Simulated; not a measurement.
# One crystal, many levels of theory: Bi2WO6 (Aea2), part 2 of 2

Wanted: a ladder of band gaps for Bi2WO6 (Aea2), from density functionals to G0W0.

Density functionals, hybrids and G0W0, plane waves, PAW. Known limits of the many-body steps: finite bands, screening cutoff and k mesh; no spin-orbit coupling in G0W0.

So far. Step 4 (HSE06 on the 4×4×4 mesh): Over mesh and listed points the gap is 3.035 eV, direct, at k = (0.000, 0.500, -0.500). HSE06 against r2SCAN: 3.035 − 2.260 = +0.775 eV. The runs also differ in plane-wave cutoff (500 eV and 420 eV), so how much of this comes from the functional alone is not known. Step 5 (HSE06+SOC on the 4×4×4 mesh): Over mesh and listed points the gap is 3.067 eV, direct, at k = (0.000, 0.500, -0.500).

## (6) G0W0@r2SCAN, 4×4×4 mesh, 1483 empty bands, screening to 190 eV, hard PAW files

G0W0 replaces the xc potential by a self-energy built once from the orbitals of the start. Levels are corrected in the window of bands that the input names, at points of the mesh.

This step: G0W0 on r2SCAN, plane waves, PAW.

File input.yaml:

```yaml
crystal:
  lattice:
    - [5.48711112, 0.0, 0.0]
    - [0.0, 8.27625207, 2.74669485]
    - [0.0, -8.27625207, 2.74669485]
  atoms:
    - { symbol: Bi, position: [0.02362751, 0.71236433, 0.36571111] }
    - { symbol: Bi, position: [0.97637249, 0.36571111, 0.71236433] }
    - { symbol: Bi, position: [0.47637249, 0.21236433, 0.86571111] }
    - { symbol: Bi, position: [0.52362751, 0.86571111, 0.21236433] }
    - { symbol: W, position: [0.5, 0.50632939, 0.50632939] }
    - { symbol: W, position: [0.0, 0.00632939, 0.00632939] }
    - { symbol: O, position: [0.41903716, 0.54321996, 0.32793925] }
    - { symbol: O, position: [0.58096284, 0.32793925, 0.54321996] }
    - { symbol: O, position: [0.08096284, 0.04321996, 0.82793925] }
    - { symbol: O, position: [0.91903716, 0.82793925, 0.04321996] }
    - { symbol: O, position: [0.24442723, 0.19598959, 0.23919303] }
    - { symbol: O, position: [0.75557277, 0.23919303, 0.19598959] }
    - { symbol: O, position: [0.7622444, 0.00908548, 0.51016787] }
    - { symbol: O, position: [0.2377556, 0.51016787, 0.00908548] }
    - { symbol: O, position: [0.7377556, 0.50908548, 0.01016787] }
    - { symbol: O, position: [0.2622444, 0.01016787, 0.50908548] }
    - { symbol: O, position: [0.74442723, 0.73919303, 0.69598959] }
    - { symbol: O, position: [0.25557277, 0.69598959, 0.73919303] }
kpoints:
  mp_grid: { grid: [4, 4, 4] }
hamiltonian:
  xc: r2scan
  pseudopotentials: { kind: paw, source: dft }
scf:
  occupations: { method: fixed }
gw:
  n_empty_bands: 1483
  ecut_chi: 190.0
  qp_bands: [v4, c4]
  qp_kpoints: band_edges
  screening: { model: contour_deformation }
```

On the command line:

```sh
$ dft run input.yaml --threads 32 --pin off --max-ram 129024MiB --backend cuda --events-out ev --progress --plain --runs-dir out --devices 1 --max-vram 157GiB  # rebuilt from the run's record
```

Numbers of over 12 decimals in the logs are rounded to 6 here.

Log:

```text
GPUs: using 1 of 1 available (devices: 1).
[...]
Crystal: 18 atoms, lattice volume = 249.470 Å³
Basis set: ecut = 1050 eV, 19293 PW (Γ), exchange–correlation on 288×432×432 points (64 copies of the dense FFT grid, shifted against one another)
Bands: 132, of which v1, the nominal top of the filled ones, is band 110 counted from 1 (109 counted from 0)
Symmetry: 4 space group operations
[...]
k-points: 21 of 64 (time reversal used)
[...]
14   112     14.0380   -15.7580    -4.6330   -21.0903  0.7735    14.7438    14.7373  root
    14   113     14.6164   -16.0341    -4.5261   -21.2700  0.7724    15.3331    15.3263  root
[...]
20   111     13.9005   -14.6602    -4.3902   -19.6569  0.7858    14.5112    14.5069  root
    20   112     13.9005   -14.6602    -4.3902   -19.6569  0.7858    14.5112    14.5069  root
    20   113     14.3453   -14.8003    -4.5137   -19.9345  0.7827    14.9706    14.9658  root
    20   114     14.3453   -14.8003    -4.5137   -19.9345  0.7827    14.9706    14.9658  root
[key lines of the parts left out:]
SCF converged after 12 iterations
```

It took 9.5 min on 1 × NVIDIA GB200 with 32 threads of Arm Neoverse V2, shared host; peak memory 28 GiB.

Numbers from this step:

```yaml
bands_summed: 1593
rpa_eps_infinity_on_this_mesh_eigenvalues: 5.231, 5.398, 5.435
plane_waves_in_the_screening_matrix: 1493
g0w0_gap_over_the_corrected_points: 3.238 eV
k_of_the_valence_top: 0, -0.5, -0.5
k_of_the_conduction_bottom: 0, -0.5, -0.5
starting_gap_on_the_mesh: 2.269 eV
z_at_the_valence_top: 0.7527
z_at_the_conduction_bottom: 0.7835
least_direct_g0w0_gap_over_the_corrected_points: 3.238 eV
```

Over all 21 irreducible mesh points the G0W0 gap is 3.238 eV, direct, at k = (0.000, -0.500, -0.500). The r2SCAN gap of this run on the mesh is 2.269 eV. The two states that bound the G0W0 gap lie that far apart at the start, so the correction of the gap is 3.238 − 2.269 = +0.969 eV.

## (7) Gap and time by level

Each gap is the least one over the points named; times are wall times on shared hosts, not benchmarks. A G0W0 time includes the run's own self-consistent start. Runs with listed points see these and the mesh alone, so an edge that moves elsewhere is missed. Rows marked * are further runs, not shown as steps, whose inputs differ from the G0W0 step on the same start in the columns given; solver thresholds can differ too. Symmetry makes (0.000, 0.500, -0.500) and (0.000, -0.500, -0.500) one point.

| level | mesh | files, cutoff | bands summed, screening | points | gap (eV) | valence top | conduction bottom | least direct gap (eV) | time |
| --- | --- | --- | --- | --- | --- | --- | --- | --- | --- |
| r2SCAN | 4×4×4 | soft_2 PAW, 500 eV | - | mesh and path | 2.260 | (0.000, 0.500, -0.500) | (0.000, 0.500, -0.500) | 2.260 | 3 s |
| r2SCAN+SOC | 4×4×4 | soft_2 PAW, 500 eV | - | mesh and listed points | 2.287 | (0.000, 0.500, -0.500) | (0.000, 0.500, -0.500) | 2.287 | 4.9 s |
| HSE06 | 4×4×4 | soft_2 PAW, 420 eV | - | mesh and listed points | 3.035 | (0.000, 0.500, -0.500) | (0.000, 0.500, -0.500) | 3.035 | 22 s |
| HSE06+SOC | 4×4×4 | soft_2 PAW, 420 eV | - | mesh and listed points | 3.067 | (0.000, 0.500, -0.500) | (0.000, 0.500, -0.500) | 3.067 | 83 s |
| G0W0@r2SCAN* | 4×4×4 | hard PAW, 1050 eV | 854, 120 eV | all 21 irreducible mesh points | 3.204 | (0.000, -0.500, -0.500) | (0.000, -0.500, -0.500) | 3.204 | 3.9 min |
| G0W0@r2SCAN | 4×4×4 | hard PAW, 1050 eV | 1593, 190 eV | all 21 irreducible mesh points | 3.238 | (0.000, -0.500, -0.500) | (0.000, -0.500, -0.500) | 3.238 | 9.5 min |

## (8) Summary of results

```json
{
  "r2SCAN, over mesh and path": "2.260 eV",
  "r2SCAN+SOC, over mesh and listed points": "2.287 eV",
  "HSE06, over mesh and listed points": "3.035 eV",
  "HSE06+SOC, over mesh and listed points": "3.067 eV",
  "G0W0@r2SCAN (1593 bands, 4×4×4), over all 21 irreducible mesh points": "3.238 eV",
  "known limits": "finite bands, screening cutoff and k mesh; no spin-orbit coupling in G0W0"
}
```

In words: The rows run from 2.260 eV (r2SCAN) to 3.238 eV (G0W0@r2SCAN (1593 bands, 4×4×4)). They differ in files, plane-wave cutoff, bands and screening cutoff of G0W0 and the points over which the gap was sought as well as in level, so only pairs that share these are like for like. r2SCAN+SOC against r2SCAN: 2.287 − 2.260 = +0.027 eV, with the same mesh, set of files (read in its fully relativistic form for the spin-orbit run) and cutoff, and both edges at the same k points. The spin-orbit run sees mesh and listed points alone, so its gap is an upper bound: the coupling can move an edge off these points, the more so as this crystal has no centre of inversion, and the change over the zone, its sign included where it is small, is not known. HSE06+SOC against HSE06: 3.067 − 3.035 = +0.032 eV, with the same mesh, set of files (read in its fully relativistic form for the spin-orbit run) and cutoff, and both edges at the same k points. The spin-orbit run sees mesh and listed points alone, so its gap is an upper bound: the coupling can move an edge off these points, the more so as this crystal has no centre of inversion, and the change over the zone, its sign included where it is small, is not known. G0W0@r2SCAN (1593 bands, 4×4×4) moves the gap of its own start on the mesh by 3.238 − 2.269 = +0.969 eV, between the same two levels. Both edges that r2SCAN shows over mesh and path lie at k points where levels were corrected. Levels at other points were not corrected, so a lower G0W0 gap elsewhere in the zone is not ruled out. What spin-orbit coupling does to the G0W0 levels was not computed, so no sum with the G0W0 gap is formed. For G0W0@r2SCAN: from 854 bands and 120 eV to 1593 bands and 190 eV the gap moves by 3.238 − 3.204 = +0.034 eV; bands and screening cutoff rise together, so their parts are not told apart. Two runs can't test a law of convergence, so the limit is not known. The G0W0 runs are scalar-relativistic. No pair of G0W0 runs that differ in the mesh alone is shown (4×4×4 is a supercell whose nearest images lie 22 Å apart), so the error from the mesh is not known here. G0W0 is shown with one set of atomic data (hard PAW), so the error from the files is not known here. Failed or unusable runs of this series, left out of the table: G0W0@HSE06 (4×4×4 mesh, hard PAW files, 930 eV, 1483 empty bands) reached its time limit after 15 min; G0W0@PBE0 (4×4×4 mesh, hard PAW files, 930 eV, 1483 empty bands) reached its time limit after 11 min.

[Paths, hosts, dates, memory and timing lines, banners, echoed tables and standing remarks are left out of the program output.]

[Logs are printed without paths, hosts, clocks, repeated set-up lines and the standing remarks that a program may print on its own settings, such as how far it seeks lower states.]

[Runs of the session that timed out or met a known fault of the program may be left out.]

[Cells called generated may have been cut or substituted from an entry of the Crystallography Open Database or the Materials Project.]

[Hosts, paths, dates, database ids (printed as entryN), source tags and the programs' standing remarks are cut or masked in the printed files.]

[Where an RPA ε∞ is given, it is that of the G0W0 mesh and is not shown converged in it. Names of k-points follow the symmetry that the program found, which can be lower than the space group named. Band edges on a path are those of the sampled points; other points can move an edge, and change direct to indirect where valleys lie close.]

[Hybrid gaps are those of their k-mesh and are not shown converged in it.]
